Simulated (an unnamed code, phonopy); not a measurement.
# Calculated records

```
Grüneisen parameters and expansion of ZnCu (Pm-3m)
1.0
     2.90818    0.00000    0.00000
     0.00000    2.90818    0.00000
     0.00000    0.00000    2.90818
Zn Cu
1 1
Direct
  0.50000 0.50000 0.50000
  0.00000 0.00000 0.00000
# method: DFT PBEsol, scalar-relativistic, plane waves, PAW
# program: the unnamed code and phonopy 4.10.0
# settings of one run: cutoff 420 eV, 16×16×16 k-mesh, Methfessel-Paxton occupations, smearing width 0.2 eV, 4×4×4 q-mesh
# cost: 14 runs, 84 min in all on 4 threads of Arm Neoverse N1, shared host (the runs of this entry)
# notes: The fit leaves out the electrons’ free energy, which adds to C_P and to the expansion of a metal at high temperature.
# volume expansion coefficient at 300 K: 61.69 1e-6/K
# isothermal bulk modulus at 300 K: 124.0 GPa
# C_P at 300 K: 24.95 J/mol-atom/K
# Grüneisen parameter at 300 K: 2.42
# mean mode Grüneisen parameter at 300 K: 2.40
```

[Logs are printed without paths, hosts, clocks, repeated set-up lines and the standing remarks that a program may print on its own settings, such as how far it seeks lower states.]

[Hosts, paths, dates, database ids (printed as entryN), source tags and the programs' standing remarks are cut or masked in the printed files.]

[A step with changed settings may run another functional than the one named; its input shows which.]
